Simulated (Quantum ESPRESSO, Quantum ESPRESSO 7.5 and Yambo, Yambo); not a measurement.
# MgF2 (Sellaite): G0W0 on several meshes in Yambo

Aim: the GW shift of MgF2 (Sellaite) against the k mesh.

Calculated with Quantum ESPRESSO 7.5 and Yambo 5.3.0; PBE and many-body steps on it, plane waves.

## 1. Set-up

It takes space group P4_2/mnm (No. 136, tetragonal). The conventional cell has a = 4.625 Å, b = 4.625 Å, c = 3.052 Å, α = 90.00°, β = 90.00°, γ = 90.00°. Nearest to Mg lie 6 F at 1.98 to 2.00 Å. Nearest to F lie 3 Mg at 1.98 to 2.00 Å. Farther neighbours and most contacts between anions are not listed.

The cell and positions come from the Crystallography Open Database and are kept as given unless a step says otherwise.

## 2. Empty states on the mesh, 4×4×4 mesh, 296 bands

This step: Quantum ESPRESSO 7.5; DFT, PBE, plane waves, norm-conserving pseudopotentials.

The sums over transitions need many empty states on a uniform mesh; this step solves for them.

The input, pw.in:

```
&control
  calculation = 'nscf'
  prefix = 'x'
  outdir = 'o'
  pseudo_dir = 'pseudo'
/
&system
  ibrav = 0
  nat = 6
  ntyp = 2
  ecutwfc = 76.0
  nbnd = 296
  force_symmorphic = .true.
/
&electrons
  conv_thr = 1e-9
  electron_maxstep = 80
  diago_full_acc = .true.
  diago_thr_init = 5e-6
/
ATOMIC_SPECIES
  Mg 24.305 Mg.upf
  F 18.998 F.upf
CELL_PARAMETERS angstrom
  4.6250000000 0.0000000000 0.0000000000
  0.0000000000 4.6250000000 0.0000000000
  0.0000000000 0.0000000000 3.0520000000
ATOMIC_POSITIONS crystal
  Mg 0.0000000000 0.0000000000 0.0000000000
  Mg 0.5000000000 0.5000000000 0.5000000000
  F 0.3030000000 0.3030000000 0.0000000000
  F 0.1970000000 0.8030000000 0.5000000000
  F 0.6970000000 0.6970000000 0.0000000000
  F 0.8030000000 0.1970000000 0.5000000000
K_POINTS automatic
  4 4 4 0 0 0
```

Started as:

```console
OMP_NUM_THREADS=1 mpirun -n 4 pw.x -nk 4 -in pw.in > pw.out
```

Output:

```text
Program PWSCF v.7.5 starts

     This program is part of the open-source Quantum ESPRESSO suite
     for quantum simulation of materials; please cite
         "P. Giannozzi et al., J. Phys.:Condens. Matter 21 395502 (2009);
         "P. Giannozzi et al., J. Phys.:Condens. Matter 29 465901 (2017);
         "P. Giannozzi et al., J. Chem. Phys. 152 154105 (2020);
     in publications or presentations arising from this work. More details at

     Atomic positions and unit cell read from directory:
     o/x.save/

     Message from routine setup:
[...]
k = 0.0000 0.0000-0.7577 (  4944 PWs)   bands (ev):

[...]
[... 25 further rows ...]
   141.4233 141.4233 141.5998 141.5998 142.2993 142.2993 143.8337 143.8337
   144.2195 144.2195 144.5381 144.5381 145.2051 145.2051 146.7279 146.7279

          k = 0.0000 0.2500 0.0000 (  4916 PWs)   bands (ev):

     [... further k-points ...]

     highest occupied, lowest unoccupied level (ev):     2.4127    9.5641

     XML data file, pseudopotentials, collected wavefunctions

=------------------------------------------------------------------------------=
   JOB DONE.
=------------------------------------------------------------------------------=
```

Run time: 1.7 min. Hardware: 4 MPI ranks of Arm Neoverse V1, shared host; peak memory 0.72 GiB.

This step gave:

```
gap                                                           : 7.151 eV
k of the valence top                                          : 0, 0, 0
k of the conduction bottom                                    : 0, 0, 0
least direct gap                                              : 7.151 eV
k points computed                                             : 21
lowest point of the top converged band, above the valence top : 143.5006 eV
```

On this mesh the gap is 7.151 eV.

The density comes from a self-consistent run that is not shown.

## 3. Conversion and set-up

This step: Yambo 5.3.0; conversion and set-up on PBE, plane waves, norm-conserving pseudopotentials.

The states are converted to the many-body program's format and the q mesh is built.

Started as:

```console
(cd o/x.save; p2y > p2y.log; mv SAVE ../..); yambo > setup.log
```

Output:

```text
 Yambo, version 5.3.0

 [02] CORE Variables Setup
 =========================

  [02.01] Unit cells
  ==================

  Cell kind             :  Unknown
  Atoms in the cell     :  Mg  F
  number of Mg atoms    :  2
  number of F  atoms    :   4

  List of atomic masses
  Mass of Mg    :  24.30500
  Mass of F     :  18.99800

  List of atomic coordinates    : [cc]
  Mg1       :  0.000000  0.000000  0.000000  order 1
  Mg2       :  4.369992  4.369992  2.883722  order 2
  F1       :  2.648215  2.648215  0.000000  order 3
  F2       :  1.721777  7.018207  2.883722  order 4
[...]
K/Q-points units:
 rlu = crystal or reduced units; cc = cartesian coordinates; iku = interal k-units

 Q [ 1]         [rlu]:  0.000000  0.000000  0.000000
 Q [ 2]         [rlu]:  0.000000  0.000000  0.250000
 Q [ 3]         [rlu]:  0.000000  0.000000 -0.500000
[...]
Q [ 8]         [rlu]:  0.000000 -0.500000  0.250000
 Q [ 9]         [rlu]:  0.000000 -0.500000 -0.500000
 Q [10]         [rlu]:  0.250000  0.250000  0.000000
     [... 9 further rows ...]
 Q [20]         [rlu]: -0.250000  0.250000 -0.250000
 Q [21]         [rlu]: -0.250000  0.250000  0.500000

  [03.01] X indexes
  =================

   [03.01.01] Sigma indexes
   ========================

 [06] Game Over & Game summary
```

## 4. 4×4×4

G0W0 replaces the xc potential by the self-energy, built once from these orbitals. Only a window of levels is corrected, while the sums run over the empty bands that the input names.

This step: G0W0 on PBE, plane waves, norm-conserving pseudopotentials.

The input, gw2.in:

```
HF_and_locXC
gw0
dyson
ppa
em1d
rim_cut
RandQpts= 1000000
RandGvec= 1 RL
EXXRLvcs= 76 Ry
VXCRLvcs= 304 Ry
Chimod= "HARTREE"
% BndsRnXp
 1 | 135 |
%
NGsBlkXp= 10 Ry
% LongDrXp
 1 | 1 | 1 |
%
% GbndRnge
 1 | 135 |
%
DysSolver= "n"
ExtendOut
PPAPntXp= 27.21138 eV
% QPkrange
 1 | 1 | 23 | 26 |
%
```

Started as:

```console
OMP_NUM_THREADS=1 mpirun -n 4 yambo -F gw2.in -J gw2 -C gw2 > gw2.log
```

Output:

```text
 Yambo, version 5.3.0

 [02] CORE Variables Setup
 =========================

  [... cell, symmetries and grids as in the set-up ...]

  [02.05] Energies & Occupations
  ==============================

  [X] === General ===
  [X] Electronic Temperature                        :  0.000000  0.000000 [eV K]
  [X] Bosonic    Temperature                        :  0.000000  0.000000 [eV K]
  [X] Finite Temperature mode                       : no
  [X] El. density                                   :  0.73525E+24 [cm-3]
  [X] Fermi Level                                   :  2.412668 [eV]

  [X] === Gaps and Widths ===
  [X] Conduction Band Min                           :  7.151464 [eV]
  [X] Valence Band Max                              :  0.000000 [eV]
  [X] Filled Bands                                  :  24
  [X] Empty Bands                                   :   25  296
  [X] Direct Gap                                    :  7.151464 [eV]
  [X] Direct Gap localized at k                     :  1
  [X] Indirect Gap                                  :  7.151464 [eV]
  [X] Indirect Gap between kpts                     :  1  1
  [X] Last valence band width                       :  0.845480 [eV]
  [X] 1st conduction band width                     :  6.210616 [eV]

 [03] Transferred momenta grid and indexing
 ==========================================

 IBZ Q-points                                      :  21
 BZ  Q-points                                      :   64

 K/Q-points units:
 rlu = crystal or reduced units; cc = cartesian coordinates; iku = interal k-units

 Q [ 1]         [rlu]:  0.000000  0.000000  0.000000
 Q [ 2]         [rlu]:  0.000000  0.000000  0.250000
 Q [ 3]         [rlu]:  0.000000  0.000000 -0.500000
 Q [ 4]         [rlu]:  0.000000  0.250000  0.000000
 Q [ 5]         [rlu]:  0.000000  0.250000  0.250000
 Q [ 6]         [rlu]:  0.000000  0.250000 -0.500000
 Q [ 7]         [rlu]:  0.000000 -0.500000  0.000000
 Q [ 8]         [rlu]:  0.000000 -0.500000  0.250000
 Q [ 9]         [rlu]:  0.000000 -0.500000 -0.500000
 Q [10]         [rlu]:  0.250000  0.250000  0.000000
     [... 9 further rows ...]
 Q [20]         [rlu]: -0.250000  0.250000 -0.250000
 Q [21]         [rlu]: -0.250000  0.250000  0.500000

 [04] Coloumb potential Random Integration (RIM)
 ===============================================

  [04.01] RIM initialization
  ==========================

  * Diagonal components only detected *

  8 x (sBL volume)        :  0.070379 [a.u.]
  sBZ random points       :  1000000
  Points outside the sBZ  :   7992674
  RL volume               :  0.563034 [a.u.]
  Integrated volume       :  0.563551 [a.u.]

  [04.02] RIM integrals
  =====================

  Gamma point sphere radius             :  0.074891 [a.u.]
  Points outside the sphere             :   799783
  [Int_sBZ(q=0) 1/q^2]*(Vol_sBZ)^(-1/3) =:  7.529500
                                 should be <:  7.795600

  Summary of Coulomb integrals for non-metallic bands |Q|[au] RIM/Bare

  Q [1] 0.100000E-4 0.965865 * Q [4] 0.179725 0.947720
  Q [19] 0.254170 0.992136 * Q [10] 0.254170 0.991286
  Q [2] 0.272356 1.183800 * Q [5] 0.326311 1.093617
  Q [7] 0.359451 0.991474 * Q [11] 0.372532 1.055043
  Q [20] 0.372532 1.055038 * Q [13] 0.401878 0.995020
  Q [8] 0.450979 1.022924 * Q [14] 0.485473 1.016991
  Q [16] 0.508340 0.998172 * Q [3] 0.544711 1.045632
  Q [6] 0.573595 1.037236 * Q [17] 0.576704 1.008570
  Q [12] 0.601093 1.030719 * Q [21] 0.601093 1.031385
  Q [9] 0.652622 1.022178 * Q [15] 0.676917 1.019030
  Q [18] 0.745064 1.013318

 [WARNING] [Xp] User bands 1-135 break level degeneracy

 [05] Dipoles
 ============

  [05.01] Setup: observables and procedures
  =========================================

  [WARNING] [x,Vnl] slows the Dipoles computation. To neglect it rename the ns.kb_pp file

 [06] Dynamic Dielectric Matrix (PPA)
 ====================================

 [WR./gw2//ndb.pp]---------------------------------------------------------------
  Brillouin Zone Q/K grids (IBZ/BZ)                :   21   64   21   64
  RL vectors                                       :   6217 [WF]
  Coulomb cutoff potential                         : none
  Electronic Temperature                           :  0.000000 [K]
  Bosonic    Temperature                           :  0.000000 [K]
  PPA    diel. fun.  energies                      : Perdew, Burke & Ernzerhof(X)+Perdew, Burke & Ernzerhof(C)
  wavefunctions                                    : Perdew, Burke & Ernzerhof(X)+Perdew, Burke & Ernzerhof(C)
  Global Gauge                                     : length
  X matrix size                                    :  257
  X band range                                     :    1  135
  X e/h energy range                               : -1.000000 -1.000000 [eV]
  X Time ordering                                  : R
  X Hxc Kernel                                     : HARTREE
  X Drude frequency                                :  0.000000  0.000000
  X poles                                          :  100.0000 [o/o]
  RL vectors in the sum                            :   6217
  [r,Vnl] included                                 : yes
  Field direction                                  :  0.577350E-5  0.577350E-5  0.577350E-5
  BZ energy Double Grid                            : no
  BZ energy DbGd points                            : 0
  BZ Q point size factor                           : -1.000000
  X Optical Averaged directions                    : none

 [07] Local Exchange-Correlation + Non-Local Fock
 ================================================

 [VXC] Plane waves :   39381
 [EXS] Plane waves :   4937

 QP @ state[ 1 ] K range:  1  1
 QP @ state[ 1 ] b range:  23  26

 [xc] Functional : Perdew, Burke & Ernzerhof(X)+Perdew, Burke & Ernzerhof(C)
 [xc] LIBXC used to calculate xc functional
  PP Number of Atomic Species                      :  2
  NLCC RL compoments                               :   39381
  PP Number of Atomic Species                      :  2
  NLCC RL compoments                               :   39381

 [xc] E_xc :  -34.71706 [Ha]
      E_xc :  -69.43412 [Ry]

  Local XC kind (lXC) : Perdew, Burke & Ernzerhof(X)+Perdew, Burke & Ernzerhof(C)
  Non-Local XC kind (nlXC) : Hartree-Fock

  Corrections @ K [1] :  [eV]
 <23|nlXC|23> = -30.85452  0.13561E-16 <23|lXC|23> = -23.17976  0.000000
 <24|nlXC|24> = -31.03067  0.84255E-18 <24|lXC|24> = -23.22993  0.000000
 <25|nlXC|25> = -6.598233  0.18208E-18 <25|lXC|25> = -11.04286  0.000000
 <26|nlXC|26> = -5.042689  0.24037E-18 <26|lXC|26> = -10.20882 -0.18882E-15

 [08] Dyson equation: Newton solver
 ==================================

  [08.01] G0W0 (W PPA)
  ====================

  [  GW  ] Bands range     :    1  135
  [GW/PPA] G damping       :  0.100000 [eV]

  QP @ state[ 1 ] K range:  1  1
  QP @ state[ 1 ] b range:  23  26

   Sc/G bands                                       :    1  135
   Sc/G damping                                     :  0.100000 ev
   Sc bands terminator                              : no
   Sx RL components                                 :   4937

   QP @ state[ 1 ] K range                          :  1  1
   QP @ state[ 1 ] b range                          :  23  26
   GF energies kind                                 : Perdew, Burke & Ernzerhof(X)+Perdew, Burke & Ernzerhof(C)
   GF WF`s kind                                     : Perdew, Burke & Ernzerhof(X)+Perdew, Burke & Ernzerhof(C)
   Xs energies kind                                 : Perdew, Burke & Ernzerhof(X)+Perdew, Burke & Ernzerhof(C)
   Xs WF`s kind                                     : Perdew, Burke & Ernzerhof(X)+Perdew, Burke & Ernzerhof(C)

 [11] Game Over & Game summary
```

This step gave:

| Item | Value |
| --- | --- |
| G0W0 gap on the points computed | 11.12 eV |
| starting gap on the mesh | 7.151 eV |
| k of the valence top | 0, 0, 0 |
| k of the conduction bottom | 0, 0, 0 |
| least direct G0W0 gap on the computed points | 11.12 eV |
| Z at the valence top | 0.8329 |
| Z at the conduction bottom | 0.8987 |

The gap on the mesh goes from 7.15 eV to 11.12 eV, a correction of +3.97 eV.

## 5. Empty states on the mesh, 2×2×4 mesh, 135 bands

This step: Quantum ESPRESSO 7.5; DFT, PBE, plane waves, norm-conserving pseudopotentials.

pw.in: that of step 2 with these lines changed.

```diff
@@ -11,3 +11,3 @@
   ecutwfc = 76.0
-  nbnd = 296
+  nbnd = 135
   force_symmorphic = .true.
@@ -35,2 +35,2 @@
 K_POINTS automatic
-  4 4 4 0 0 0
+  2 2 4 0 0 0
```

Started as:

```console
OMP_NUM_THREADS=1 mpirun -n 4 pw.x -nk 4 -in pw.in > pw.out
```

Output:

```text
[banner, memory and clock lines left out]
Program PWSCF v.7.5 starts

     Atomic positions and unit cell read from directory:
     o/x.save/

     Message from routine setup:
     using ibrav=0 with symmetry is DISCOURAGED, use correct ibrav instead

     G-vector sticks info

     bravais-lattice index     =            0
     lattice parameter (alat)  =       8.7400  a.u.
     unit-cell volume          =     440.5595 (a.u.)^3
     number of atoms/cell      =            6
     number of atomic types    =            2
     number of electrons       =        48.00
[...]
[... 5 further rows ...]
[...]
78.5264  78.6496  78.6496  78.7541  80.0232  81.0598  81.0598

          k = 0.0000 0.0000-0.7577 (  4944 PWs)   bands (ev):

[...]
49.0146  49.0146  49.1009  49.1009  52.5632  52.5632  53.6891  53.6891
     [... 5 further rows ...]
    72.8681  72.8681  74.6297  74.6297  76.0651  76.0651  76.5184  76.5184
    78.7823  78.7823  79.5498  79.5498  80.3944  80.3944  81.8543

          k = 0.0000-0.5000 0.0000 (  4916 PWs)   bands (ev):

     [... further k-points ...]

     highest occupied, lowest unoccupied level (ev):     2.4127    9.5641

     XML data file, pseudopotentials, collected wavefunctions
```

Run time: 17 s. Hardware: 4 MPI ranks; peak memory 0.43 GiB.

Numbers from this step:

```yaml
gap: 7.151 eV
k_of_the_valence_top: 0, 0, 0
k_of_the_conduction_bottom: 0, 0, 0
least_direct_gap: 7.151 eV
k_points_computed: 9
lowest_point_of_the_top_converged_band_above_the_valence_top: 77.7369 eV
```

On this mesh the gap is 7.151 eV.

## 6. Conversion and set-up

This step: Yambo 5.3.0; conversion and set-up on PBE, plane waves, norm-conserving pseudopotentials.

Started as:

```console
(cd o/x.save; p2y > p2y.log; mv SAVE ../..); yambo > setup.log
```

Output:

```text
 Yambo, version 5.3.0

 [02] CORE Variables Setup
 =========================

  [02.01] Unit cells
  ==================

  Cell kind             :  Unknown
  Atoms in the cell     :  Mg  F
  number of Mg atoms    :  2
  number of F  atoms    :   4

  List of atomic masses
  Mass of Mg    :  24.30500
  Mass of F     :  18.99800

  List of atomic coordinates    : [cc]
  Mg1       :  0.000000  0.000000  0.000000  order 1
  Mg2       :  4.369992  4.369992  2.883722  order 2
  F1       :  2.648215  2.648215  0.000000  order 3
  F2       :  1.721777  7.018207  2.883722  order 4
[...]
==========================================

 IBZ Q-points                                      :   9
 BZ  Q-points                                      :  16

 K/Q-points units:
 rlu = crystal or reduced units; cc = cartesian coordinates; iku = interal k-units

 Q [1]          [rlu]:  0.000000  0.000000  0.000000
 Q [2]          [rlu]:  0.000000  0.000000  0.250000
 Q [3]          [rlu]:  0.000000  0.000000 -0.500000
[...]
Q [8]          [rlu]: -0.500000 -0.500000  0.250000
 Q [9]          [rlu]: -0.500000 -0.500000 -0.500000

  [03.01] X indexes
  =================

   [03.01.01] Sigma indexes
   ========================

 [06] Game Over & Game summary
```

(Continued in part 2 of 2.)

[Paths, hosts, dates, memory and timing lines, banners, echoed tables and standing remarks are left out of the program output.]

[Logs are printed without paths, hosts, clocks, repeated set-up lines and the standing remarks that a program may print on its own settings, such as how far it seeks lower states.]

[Runs of the session that timed out or met a known fault of the program may be left out.]

[Hosts, paths, dates, database ids (printed as entryN), source tags and the programs' standing remarks are cut or masked in the printed files.]
